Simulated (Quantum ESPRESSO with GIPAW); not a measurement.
# From a shielding tensor to span, skew and asymmetry: 13C in KHC3O2

A GIPAW calculation (PBEsol, plane-wave PAW, Quantum ESPRESSO with GIPAW in a patched development version; no macroscopic shape term) gives this shielding tensor, in ppm and Cartesian axes, for one C site of KHC3O2 (atom 13; COC2; site symmetry 1):

```
     39.58      -79.07       14.88
    -80.06      -60.63       30.55
     13.91       20.66      -31.68
```

The cell is the P2_1/c form of a database entry, atoms relaxed, static and at 0 K.

To turn shieldings into shifts, lines fitted to measured solids are used. 13C: δ = (162.2 − σ), zero at TMS, fitted to 5 measured values, from C, Li2CO3, MgCO3, Na2CO3 and SiC, with a scatter of 0.85 ppm r.m.s., on σ without the shape term. Kinds of site that fitted badly were split off after the misses were seen, so the scatter is that of the points kept.

**Task.** Find the isotropic shielding, the principal values, span and skew, and the reduced anisotropy and asymmetry, and turn them into shifts.

1. The isotropic value is a third of the trace: (39.58 − 60.63 − 31.68) / 3 = -17.6 ppm.

2. Line positions depend to first order on the symmetric part alone, (σ + σᵀ)/2. The antisymmetric part, at most 4.9 ppm here, drops out. Less the isotropic value, the symmetric part is

```
     57.16      -79.56       14.40
    -79.56      -43.05       25.60
     14.40       25.60      -14.10
```

3. For this traceless matrix D, let p = tr(D²)/6 = 3284 and q = det(D)/2 = 18392. With φ = arccos(q / p^(3/2)) / 3 = 28.13°, the eigenvalues are 2√p cos(φ + 120°·m): 101.1, -3.7 and -97.3. So σ11 = -114.9, σ22 = -21.3 and σ33 = 83.5 ppm.

4. Span Ω = σ33 − σ11 = 198.4 ppm. Skew κ = 3(σ_iso − σ22)/Ω = 0.06.

5. In the Haeberlen order, zz is the value farthest from σ_iso (83.5), yy the nearest (-21.3). The reduced anisotropy is σ_zz − σ_iso = 101.1 ppm and η = (σ_yy − σ_xx)/(σ_zz − σ_iso) = 0.93.

6. On the shift scale δ = (162.2 − σ): δ_iso = 179.8 ppm, δ11 = 277.2, δ22 = 183.6, δ33 = 78.7 ppm. From the shielding alone, a static powder pattern of a rigid site has its edges at δ11 and δ33 and its peak at δ22; dipolar coupling to nearby protons would widen it unless decoupled. The line's scatter, 0.85 ppm, is the least error to expect on δ_iso.

Measured cost of this study's runs, whether or not they are used above (PBEsol, KHC3O2, 28 atoms, k-mesh 6×2×3, cutoff 55 Ry), all on 4 MPI ranks of Arm Neoverse V1, shared host:

| program | run | wall time |
| --- | --- | --- |
| Quantum ESPRESSO's pw.x | SCF | 5.2 min |
| Quantum ESPRESSO's gipaw.x | NMR shieldings | 72 min |

Each time is that of one step. Some steps read the files of earlier runs, which need not all be listed here.

[Banner, clock, file and message-heading lines were taken out of the pw.x and gipaw.x logs.]

[Logs are printed without paths, hosts, clocks, repeated set-up lines and the standing remarks that a program may print on its own settings, such as how far it seeks lower states.]

[Hosts, paths, dates, database ids (printed as entryN), source tags and the programs' standing remarks are cut or masked in the printed files.]

[This study's Quantum ESPRESSO runs used a patched development version (8.0dev).]
